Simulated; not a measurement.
**Polarisability and absorbance of two-dimensional HfZrBr2 (model structure)**

Wanted: the polarisability per area and the absorbance of a HfZrBr2 (model structure) sheet. The cell was made here by substitution or stacking, whether or not such a phase is known.

Method: DFT, PBE, plane-wave PAW, default files, scalar-relativistic, independent-particle optical response without local fields.

## (1) Set-up

The cell holds 4 atoms: 1 Hf, 1 Zr and 2 Br. Cell: a = 3.454 Å, b = 3.454 Å, c = 36.483 Å, α = 90.0°, β = 90.0°, γ = 120.0°. The Zr of the upper face replaced by Hf in a single layer of ZrBr. Vacuum lies along c. The height across the vacuum is the one that the program set for its solve, not the one typed.

## (2) Relaxation

The structure was built or cut out here, so it is relaxed before any spectrum is computed.

This step: DFT, PBE, plane-wave PAW, default files, scalar-relativistic, relaxation.

Contents of input.yaml:

```yaml
crystal:
  lattice:
    - [3.45438715, 0.0, 0.0]
    - [-1.72719358, 2.99158703, 0.0]
    - [0.0, 0.0, 22.34130055]
  atoms:
    - { symbol: Hf, position: [0.0, 0.0, 0.55520949] }
    - { symbol: Zr, position: [0.33333333, 0.66666667, 0.44479051] }
    - { symbol: Br, position: [0.0, 0.0, 0.35808121] }
    - { symbol: Br, position: [0.33333333, 0.66666667, 0.64191879] }
  periodic: [true, true, false]
kpoints:
  mp_grid: { grid: [9, 9, 1] }
scf:
  occupations: { method: fermi_dirac, width: 0.05 }
hamiltonian:
  xc: pbe
  pseudopotentials: { kind: paw }
output:
  forces: true
  stress: true
relax:
  f_tol: 0.02
  max_steps: 50
  cell: {}
```

On the command line:

```
> dft run input.yaml --threads 4 --pin off --max-ram 8192MiB --backend cpu --events-out ev --progress --plain --runs-dir out
```

Numbers of over 12 decimals in the logs are rounded to 6 here.

Log:

```text
Warning: crystal.periodic: the lattice vector that does not repeat stood 0.000° off the slab's normal, 22.341 Å along it as the deck builds it. The run solves the slab on a vector along the normal, 36.483 Å long, with every atom where it was (on the deck's vector they left 16.00 Å outside them, and the widest stretch free of ions among them is 2.47 Å). A fractional position that the run reports is one of the run's ce [...]
crystal.periodic: the lattice vector that does not repeat stood 0.000° off the slab's normal, 22.341 Å along it as the deck builds it. The run solves the slab on a vector along the normal, 36.483 Å long, with every atom where it was (on the deck's vector they left 16.00 Å outside them, and the widest stretch free of ions among them is 2.47 Å). A fractional position that the run reports is one of the run's cell, which [...]
Engine: dft, x86_64-unknown-linux-gnu
Pseudopotentials: kind: paw
Pseudopotential: Hf, paw, valence charge 26, recommended cutoff 420 eV (normal), Hf.paw
Pseudopotential: Zr, paw, valence charge 12, recommended cutoff 420 eV (normal), Zr.paw
Pseudopotential: Br, paw, valence charge 7, recommended cutoff 420 eV (normal), Br.paw
Functional definition: PBE
  parameter kappa = 0.804
  parameter beta = 0.066725
  exchange = pbe_x(kappa = kappa, mu = beta*pi^2/3)
  correlation = pbe_c(beta = beta)
Crystal: 4 atoms, lattice volume = 377.015 Å³
Basis set: ecut = 420 eV, 7285 PW (Γ), exchange–correlation on 48×48×500 points (8 copies of the dense FFT grid, shifted against one another)
Bands: 32, of which v1, the nominal top of the filled ones, is band 26 counted from 1 (25 counted from 0)
Symmetry: 6 space group operations
Space group: P3m1 (ITA 156), of the structure as read, at distance tolerance 7.2e-5 Å
k-points: 12 of 81 (time reversal used)
Non-local potential: Hf, projectors of the file, l = 0: 3, l = 1: 2, l = 2: 2, l = 3: 3
Non-local potential: Zr, projectors of the file, l = 0: 3, l = 1: 2, l = 2: 2, l = 3: 2
Non-local potential: Br, projectors of the file, l = 0: 2, l = 1: 2, l = 2: 2
PAW form: soft (Blöchl's): semilocal exchange-correlation on the pseudo side does not see the compensation charge
PAW one-centre angular grid: Hf, 590 points (default); XC on 64 Gauss nodes
PAW one-centre angular grid: Zr, 590 points (default); XC on 64 Gauss nodes
PAW one-centre angular grid: Br, 110 points (default); XC on 64 Gauss nodes
Initial density: superposition of atomic densities (neutral atoms: chi_scale 0, normalization atom), corrected by the library's trained network
Initial wavefunctions: pseudopotential atomic-orbital guess
Functional: x = pbe(κ = 0.804, μ = 0.219515), c = pbe(β = 0.066725)
SCF iter   1: F=—  HF=-25475.168758 eV  |F-HF|=—  |Δ(HF+E_count)|=         —  Δρ=2.27e-3  dr2=1.45e-1  ethr=1.77e-3  ⟨swp⟩=13.7  Hψ=2661  notcnv=0
preconditioner: auto → LDOS  [metal: Δε(μ)=0.057 eV  Ē_g=10.708 eV  σ=0.050 eV  W_gap=0.27  n_scr=22 (ndim 8)  ℏωp=11.5 eV  f_vac=0.727  D(μ)=2.78/eV (n_scr^D=12)  β→1.0]
SCF iter   2: F=—  HF=-25475.178292 eV  |F-HF|=—  |Δ(HF+E_count)|=   9.53e-3  Δρ=2.07e-3  dr2=9.66e-2  ethr=2.78e-4  ⟨swp⟩=3.8  Hψ=853  notcnv=0  defer=1
SCF iter   3: F=—  HF=-25475.160803 eV  |F-HF|=—  |Δ(HF+E_count)|=   1.75e-2  Δρ=4.44e-4  dr2=2.03e-3  ethr=1.86e-4  ⟨swp⟩=3.1  Hψ=644  notcnv=0  defer=1
SCF iter   4: F=—  HF=-25475.160996 eV  |F-HF|=—  |Δ(HF+E_count)|=   1.92e-4  Δρ=1.89e-4  dr2=2.81e-4  ethr=3.91e-6  ⟨swp⟩=3.2  Hψ=838  notcnv=0  defer=1
SCF iter   5: F=—  HF=-25475.160991 eV  |F-HF|=—  |Δ(HF+E_count)|=   4.70e-6  Δρ=8.38e-5  dr2=3.92e-5  ethr=5.41e-7  ⟨swp⟩=3.1  Hψ=797  notcnv=0  defer=1
SCF iter   6: F=—  HF=-25475.160822 eV  |F-HF|=—  |Δ(HF+E_count)|=   1.69e-4  Δρ=3.14e-5  dr2=6.73e-6  ethr=7.54e-8  ⟨swp⟩=3.0  Hψ=705  notcnv=0  defer=1
SCF iter   7: F=—  HF=-25475.160824 eV  |F-HF|=—  |Δ(HF+E_count)|=   1.83e-6  Δρ=1.35e-5  dr2=5.06e-7  ethr=1.29e-8  ⟨swp⟩=3.0  Hψ=765  notcnv=0  defer=1
SCF iter   8: F=—  HF=-25475.160825 eV  |F-HF|=—  |Δ(HF+E_count)|=   9.53e-7  Δρ=5.70e-6  dr2=2.15e-7  ethr=1.92e-10  ⟨swp⟩=8.6  Hψ=2130  notcnv=0
SCF iter   9: F=-25475.160825 eV  HF=-25475.160825 eV  |F-HF|=2.74e-8  |Δ(HF+E_count)|=   3.21e-8  Δρ=1.57e-6  dr2=1.28e-8  ethr=1.92e-10  ⟨swp⟩=6.0  Hψ=1498  notcnv=0
SCF 1 converged in 9 iterations: F = -25475.160825 eV  dr2 = 1.28e-8
  greatest PAW one-centre occupation: 0.998 electrons in one spin orbital (limit 2), on the Hf atom at site 0 (counted from 0), in its partial waves of l = 0
relax step   1: F+E_penalty+E_count = -25475.16082516 eV  Δ(F+E_penalty+E_count) = +0.000e0 eV  max|allowed force component| = 3.756e-1 eV/Å  Δτ_max = 0.0000 Å  P = -1.114 N/m  Ω = 377.015 Å³  fix = [c, alpha, beta]  reactions: c -0.000 N/m  (9 SCF iters, dr2 threshold 1.00e-7 eV, accepted)
Crystal: 4 atoms, lattice volume = 369.380 Å³
Basis set: ecut = 420 eV, 7177 PW (Γ), exchange–correlation on 48×48×500 points (8 copies of the dense FFT grid, shifted against one another)
Initial density: handed on by an earlier stage of this run
Initial wavefunctions: those handed on with the density
iter 1 solved again at ethr=2.69e-4 eV; its pass at ethr=3.10e-3 eV (dr2=1.40e-1 eV) is discarded
SCF iter   1: F=—  HF=-25474.896113 eV  |F-HF|=—  |Δ(HF+E_count)|=         —  Δρ=5.00e-3  dr2=1.48e-1  ethr=2.69e-4  ⟨swp⟩=3.2  Hψ=3106  notcnv=0
preconditioner: auto → LDOS  [insulator: Δε(μ)=0.223 eV  Ē_g=10.616 eV  σ=0.050 eV  W_gap=0.50  n_scr=22 (ndim 8)  ℏωp=11.6 eV  f_vac=0.734  D(μ)=2.30/eV (n_scr^D=12)  ε∞_Penn≈2.2  β→1.0]
SCF iter   2: F=—  HF=-25474.877291 eV  |F-HF|=—  |Δ(HF+E_count)|=   1.88e-2  Δρ=1.69e-3  dr2=2.79e-2  ethr=2.69e-4  ⟨swp⟩=4.2  Hψ=796  notcnv=0
SCF iter   3: F=—  HF=-25474.876613 eV  |F-HF|=—  |Δ(HF+E_count)|=   6.78e-4  Δρ=8.76e-4  dr2=1.19e-2  ethr=5.37e-5  ⟨swp⟩=2.9  Hψ=830  notcnv=0
SCF iter   4: F=—  HF=-25474.875089 eV  |F-HF|=—  |Δ(HF+E_count)|=   1.52e-3  Δρ=3.13e-4  dr2=1.02e-3  ethr=2.28e-5  ⟨swp⟩=2.6  Hψ=558  notcnv=0
SCF iter   5: F=—  HF=-25474.875031 eV  |F-HF|=—  |Δ(HF+E_count)|=   5.82e-5  Δρ=9.33e-5  dr2=1.32e-4  ethr=1.97e-6  ⟨swp⟩=3.0  Hψ=713  notcnv=0
SCF iter   6: F=—  HF=-25474.874846 eV  |F-HF|=—  |Δ(HF+E_count)|=   1.85e-4  Δρ=3.24e-5  dr2=1.17e-5  ethr=2.54e-7  ⟨swp⟩=3.2  Hψ=721  notcnv=0
SCF iter   7: F=—  HF=-25474.874846 eV  |F-HF|=—  |Δ(HF+E_count)|=   6.16e-7  Δρ=1.01e-5  dr2=5.03e-7  ethr=2.25e-8  ⟨swp⟩=3.6  Hψ=748  notcnv=0
SCF iter   8: F=-25474.874847 eV  HF=-25474.874847 eV  |F-HF|=1.29e-7  |Δ(HF+E_count)|=   7.68e-7  Δρ=3.90e-6  dr2=5.13e-8  ethr=7.69e-10  ⟨swp⟩=6.9  Hψ=1841  notcnv=0
[...]
Basis set: ecut = 420 eV, 7201 PW (Γ), exchange–correlation on 48×48×500 points (8 copies of the dense FFT grid, shifted against one another)
iter 1 solved again at ethr=2.67e-4 eV; its pass at ethr=3.10e-3 eV (dr2=1.39e-1 eV) is discarded
SCF iter   1: F=—  HF=-25475.187082 eV  |F-HF|=—  |Δ(HF+E_count)|=         —  Δρ=4.87e-3  dr2=1.30e-1  ethr=2.67e-4  ⟨swp⟩=2.8  Hψ=2873  notcnv=0
preconditioner: auto → LDOS  [metal: Δε(μ)=0.065 eV  Ē_g=10.717 eV  σ=0.050 eV  W_gap=0.31  n_scr=22 (ndim 8)  ℏωp=11.6 eV  f_vac=0.725  D(μ)=2.90/eV (n_scr^D=12)  β→1.0]
SCF iter   2: F=—  HF=-25475.168664 eV  |F-HF|=—  |Δ(HF+E_count)|=   1.84e-2  Δρ=1.65e-3  dr2=1.85e-2  ethr=2.50e-4  ⟨swp⟩=5.2  Hψ=960  notcnv=0  defer=2
SCF iter   3: F=—  HF=-25475.169706 eV  |F-HF|=—  |Δ(HF+E_count)|=   1.04e-3  Δρ=7.08e-4  dr2=6.71e-3  ethr=3.55e-5  ⟨swp⟩=3.8  Hψ=1046  notcnv=0  defer=1
SCF iter   4: F=—  HF=-25475.168784 eV  |F-HF|=—  |Δ(HF+E_count)|=   9.22e-4  Δρ=2.70e-4  dr2=5.20e-4  ethr=1.29e-5  ⟨swp⟩=3.2  Hψ=686  notcnv=0  defer=1
SCF iter   5: F=—  HF=-25475.168730 eV  |F-HF|=—  |Δ(HF+E_count)|=   5.37e-5  Δρ=9.68e-5  dr2=4.48e-5  ethr=1.00e-6  ⟨swp⟩=3.6  Hψ=850  notcnv=0  defer=1
SCF iter   6: F=—  HF=-25475.168762 eV  |F-HF|=—  |Δ(HF+E_count)|=   3.20e-5  Δρ=3.88e-5  dr2=1.08e-5  ethr=8.62e-8  ⟨swp⟩=3.2  Hψ=868  notcnv=0  defer=1
SCF iter   7: F=—  HF=-25475.168763 eV  |F-HF|=—  |Δ(HF+E_count)|=   1.16e-6  Δρ=1.32e-5  dr2=1.21e-6  ethr=2.09e-8  ⟨swp⟩=3.2  Hψ=760  notcnv=0  defer=1
SCF iter   8: F=—  HF=-25475.168564 eV  |F-HF|=—  |Δ(HF+E_count)|=   1.99e-4  Δρ=5.52e-6  dr2=9.54e-8  ethr=2.34e-9  ⟨swp⟩=3.4  Hψ=802  notcnv=0  defer=1
SCF iter   9: F=—  HF=-25475.168565 eV  |F-HF|=—  |Δ(HF+E_count)|=   2.31e-7  Δρ=1.64e-6  dr2=9.24e-9  ethr=1.83e-10  ⟨swp⟩=3.4  Hψ=839  notcnv=0  defer=1
SCF iter  10: F=—  HF=-25475.168565 eV  |F-HF|=—  |Δ(HF+E_count)|=   3.85e-8  Δρ=4.97e-7  dr2=9.20e-10  ethr=1.78e-11  ⟨swp⟩=3.0  Hψ=804  notcnv=0  defer=1
SCF iter  11: F=—  HF=-25475.168565 eV  |F-HF|=—  |Δ(HF+E_count)|=   6.42e-9  Δρ=2.09e-7  dr2=1.68e-10  ethr=1.77e-12  ⟨swp⟩=3.1  Hψ=882  notcnv=0  defer=1
SCF iter  12: F=—  HF=-25475.168565 eV  |F-HF|=—  |Δ(HF+E_count)|=   2.13e-9  Δρ=9.16e-8  dr2=4.01e-11  ethr=1.00e-12  ⟨swp⟩=2.7  Hψ=595  notcnv=0  defer=1
SCF iter  13: F=-25475.168565 eV  HF=-25475.168565 eV  |F-HF|=4.55e-10  |Δ(HF+E_count)|=  9.39e-10  Δρ=3.29e-8  dr2=7.37e-12  ethr=1.00e-12  ⟨swp⟩=9.9  Hψ=2642  notcnv=0
SCF 3 converged in 13 iterations: F = -25475.168565 eV  dr2 = 7.37e-12
relax step   3: F+E_penalty+E_count = -25475.16856466 eV  Δ(F+E_penalty+E_count) = -7.739e-3 eV  max|allowed force component| = 1.566e-1 eV/Å  Δτ_max = 0.0302 Å  P = +0.246 N/m  Ω = 369.982 Å³  energy of the carried Pulay correction = +2.341e-4 eV  fix = [c, alpha, beta]  reactions: c +0.000 N/m  (13 SCF iters, accepted)
[...]
relax step   4: F+E_penalty+E_count = -25475.17166547 eV  Δ(F+E_penalty+E_count) = -3.101e-3 eV  max|allowed force component| = 5.078e-2 eV/Å  Δτ_max = 0.0248 Å  P = -0.016 N/m  Ω = 372.184 Å³  energy of the carried Pulay correction = +1.604e-4 eV  fix = [c, alpha, beta]  reactions: c -0.000 N/m  (6 SCF iters, dr2 threshold 4.00e-7 eV, accepted)
[...]
relax step   5: F+E_penalty+E_count = -25475.17177944 eV  Δ(F+E_penalty+E_count) = -1.140e-4 eV  max|allowed force component| = 4.537e-3 eV/Å  Δτ_max = 0.0030 Å  P = -0.010 N/m  Ω = 372.180 Å³  energy of the carried Pulay correction = +1.605e-4 eV  fix = [c, alpha, beta]  reactions: c -0.000 N/m  (5 SCF iters, dr2 threshold 1.61e-7 eV, accepted)
Initial wavefunctions: pseudopotential atomic-orbital guess (no wavefunctions were taken with the density)
iter 1 solved again at ethr=9.59e-8 eV; its pass at ethr=3.10e-3 eV (dr2=4.99e-5 eV) is discarded
SCF iter   1: F=—  HF=-25475.171794 eV  |F-HF|=—  |Δ(HF+E_count)|=         —  Δρ=6.74e-6  dr2=6.82e-8  ethr=9.59e-8  ⟨swp⟩=6.5  Hψ=4578  notcnv=0
preconditioner: auto → LDOS  [metal: Δε(μ)=0.047 eV  Ē_g=10.698 eV  σ=0.050 eV  W_gap=0.23  n_scr=22 (ndim 8)  ℏωp=11.5 eV  f_vac=0.727  D(μ)=2.86/eV (n_scr^D=12)  β→1.0]
SCF iter   2: F=—  HF=-25475.171618 eV  |F-HF|=—  |Δ(HF+E_count)|=   1.76e-4  Δρ=3.59e-6  dr2=9.55e-8  ethr=1.31e-10  ⟨swp⟩=4.8  Hψ=1329  notcnv=0
SCF iter   3: F=—  HF=-25475.171618 eV  |F-HF|=—  |Δ(HF+E_count)|=   3.86e-8  Δρ=1.52e-6  dr2=3.60e-8  ethr=1.31e-10  ⟨swp⟩=2.8  Hψ=741  notcnv=0
SCF iter   4: F=—  HF=-25475.171618 eV  |F-HF|=—  |Δ(HF+E_count)|=   1.28e-9  Δρ=5.91e-7  dr2=4.75e-9  ethr=6.92e-11  ⟨swp⟩=2.6  Hψ=778  notcnv=0
SCF iter   5: F=—  HF=-25475.171618 eV  |F-HF|=—  |Δ(HF+E_count)|=   2.27e-9  Δρ=1.87e-7  dr2=3.70e-10  ethr=9.14e-12  ⟨swp⟩=2.8  Hψ=772  notcnv=0
SCF iter   6: F=—  HF=-25475.171618 eV  |F-HF|=—  |Δ(HF+E_count)|=  4.91e-10  Δρ=6.63e-8  dr2=3.04e-11  ethr=1.00e-12  ⟨swp⟩=3.2  Hψ=790  notcnv=0
SCF iter   7: F=-25475.171618 eV  HF=-25475.171618 eV  |F-HF|=1.24e-10  |Δ(HF+E_count)|=  4.55e-10  Δρ=3.30e-8  dr2=1.85e-12  ethr=1.00e-12  ⟨swp⟩=9.7  Hψ=2468  notcnv=0
SCF 6 converged in 7 iterations: F = -25475.171618 eV  dr2 = 1.85e-12
relax step   6: F+E_penalty+E_count = -25475.17161793 eV  Δ(F+E_penalty+E_count) = +1.615e-4 eV  max|allowed force component| = 4.455e-3 eV/Å  Δτ_max = 0.0000 Å  P = -0.009 N/m  Ω = 372.180 Å³  fix = [c, alpha, beta]  reactions: c -0.000 N/m  stress off target by 8.80e-3 N/m on what of the cell is left free  SCF on the basis re-selected at this cell (its energy is not comparable with the rows above)  (7 SCF iters)
basis re-selected at this cell: Δ(F+E_penalty+E_count) = +1.615e-4 eV, ΔP = +0.001 N/m vs the last step (what re-selecting the basis moved, of the pressure what is left beyond the Pulay correction that the steps carried, after the strain that the cell walked since its last selection, with what the two solves' SCF thresholds leave and, on support functions, any second-order correction that the steps lacked; it is no m [...]
SCF converged after 7 iterations
Free energy (F): -25475.171618 eV
Harris-Foulkes:  -25475.171618 eV  (|F-HF|=1.24e-10)
Internal energy: -25475.150287 eV  (E = F + TS)
E sigma→0 (E₀):  -25475.160952 eV
Entropy (-TS):   -0.021331 eV (-5.333 meV/atom)
Fermi energy:    -3.998456 eV
--- Per-component energies (eV) ---
  E_band       = -1088.970214
  E_kinetic    = 1021.373278
  E_local      = -171953.994984  (includes V_loc(G=0)·N_el)
  E_nonlocal   = -1023.884468
  E_hartree    = 85104.676738
  E_xc         = -989.909752
  E_vxc        = -663.344021  (∫ρ·V_xc dr)
  E_paw        = -14373.940067  (= ΣΔE_a)
  E_vpaw       = 1321.526582  (= ΣTr[D̂ρ^β])
  E_aug_tail   = 0.000023  (compensation charges beyond the density's cutoff)
  E_ewald      = 76740.528945
  E_smearing   = -0.021331  (= −TS)
  E_closure    = -0.000000  (closes the sum)
  Σ components = -25475.171618   (vs F -25475.171618, Δ=0.00e0)
--- Forces (eV/Å), atoms counted from 1 ---
  atom   1  Hf     0.00000000     0.00000000    -0.00213231
  atom   2  Zr     0.00000000    -0.00000000     0.00445509
  atom   3  Br     0.00000000    -0.00000000    -0.00196483
  atom   4  Br     0.00000000     0.00000000    -0.00035808
  max |Σ_I F_I| component: 1.30e-7 eV/Å
--- 2D stress c σ (N/m, compression-positive) ---
       -0.008802      -0.000000      -0.000000
       -0.000000      -0.008802      -0.000000
       -0.000000      -0.000000      -0.000000
  P = ½ c Tr σ = -0.0088 N/m
--- Relaxed structure (5 steps of the walk, 4 accepted, 1 SCFs on fresh bases) ---
  F+E_penalty+E_count = -25475.17161793 eV   max|allowed force component| = 4.455e-3 eV/Å   (the final SCF, on the basis selected at the relaxed cell)
  cell:  # Å, volume = 372.1801 Å³
    - [3.432166, 2.8681818261122077e-9, 0]
    - [-1.716083, 2.972343, 0]
    - [0, 0, 36.482601]
  atoms:
    - { symbol: Hf, position: [-1.8780531124734765e-17, -1.3840705849060272e-19, 0.339387] }
    - { symbol: Zr, position: [0.333333, 0.666667, 0.272731] }
    - { symbol: Br, position: [-1.842286249245427e-17, 0, 0.219462] }
    - { symbol: Br, position: [0.333333, 0.666667, 0.393185] }
```

Run time: 7.7 s. Hardware: 4 threads of AMD EPYC 9R45, shared host; peak memory 0.8 GiB; 28 s of CPU time.

With the open boundary the program solves in a cell lengthened to 36.5 Å along the normal; volumes below are of that cell.

Relaxation path:

| step | energy less that of the first step (eV) | largest force component (eV/Å) | volume (Å³) |
| --- | --- | --- | --- |
| 1 | 0.0000 | 0.3756 | 377.01 |
| 2 | 0.2860 | 2.4248 | 369.38 |
| 3 | -0.0077 | 0.1566 | 369.98 |
| 4 | -0.0108 | 0.0508 | 372.18 |
| 5 | -0.0110 | 0.0045 | 372.18 |
| 6* | -0.0108 | 0.0045 | 372.18 |

Relaxation steps marked * repeat the geometry before them on a plane-wave basis chosen anew for their cell, so energy and pressure can jump there. Relaxation step 2 was tried and not accepted.

The run keeps the 6 symmetry operations that it works with, so distortions that break them were not tested.

| cell as run | before | after | change |
| --- | --- | --- | --- |
| a (Å) | 3.454 | 3.432 | -0.6 % |
| b (Å) | 3.454 | 3.432 | -0.6 % |

The atoms that moved most (Å, along periodic axes as changes of fractional coordinates times the final cell, across vacuum about the mean position):

| atom | dx | dy | dz | length |
| --- | --- | --- | --- | --- |
| Hf1 | 0.000 | 0.000 | -0.022 | 0.022 |
| Zr2 | 0.000 | 0.000 | 0.013 | 0.013 |
| Br3 | 0.000 | 0.000 | 0.007 | 0.007 |

The relaxed structure:

```cif
data_structure
_symmetry_space_group_name_H-M 'P 1'
_symmetry_Int_Tables_number 1
_cell_length_a 3.4322
_cell_length_b 3.4322
_cell_length_c 36.4826
_cell_angle_alpha 90.000
_cell_angle_beta 90.000
_cell_angle_gamma 120.000
_cell_volume 372.18
loop_
_atom_site_label
_atom_site_type_symbol
_atom_site_fract_x
_atom_site_fract_y
_atom_site_fract_z
_atom_site_occupancy
Hf1 Hf 0.00000 0.00000 0.33939 1
Zr2 Zr 0.33333 0.66667 0.27273 1
Br3 Br 0.00000 0.00000 0.21946 1
Br4 Br 0.33333 0.66667 0.39318 1
```

The relaxation ends with a largest force component of 0.0045 eV/Å.

(Part 1 of 2 ends here.)

[Logs are printed without paths, hosts, clocks, repeated set-up lines and the standing remarks that a program may print on its own settings, such as how far it seeks lower states.]

[Hosts, paths, dates, database ids (printed as entryN), source tags and the programs' standing remarks are cut or masked in the printed files.]
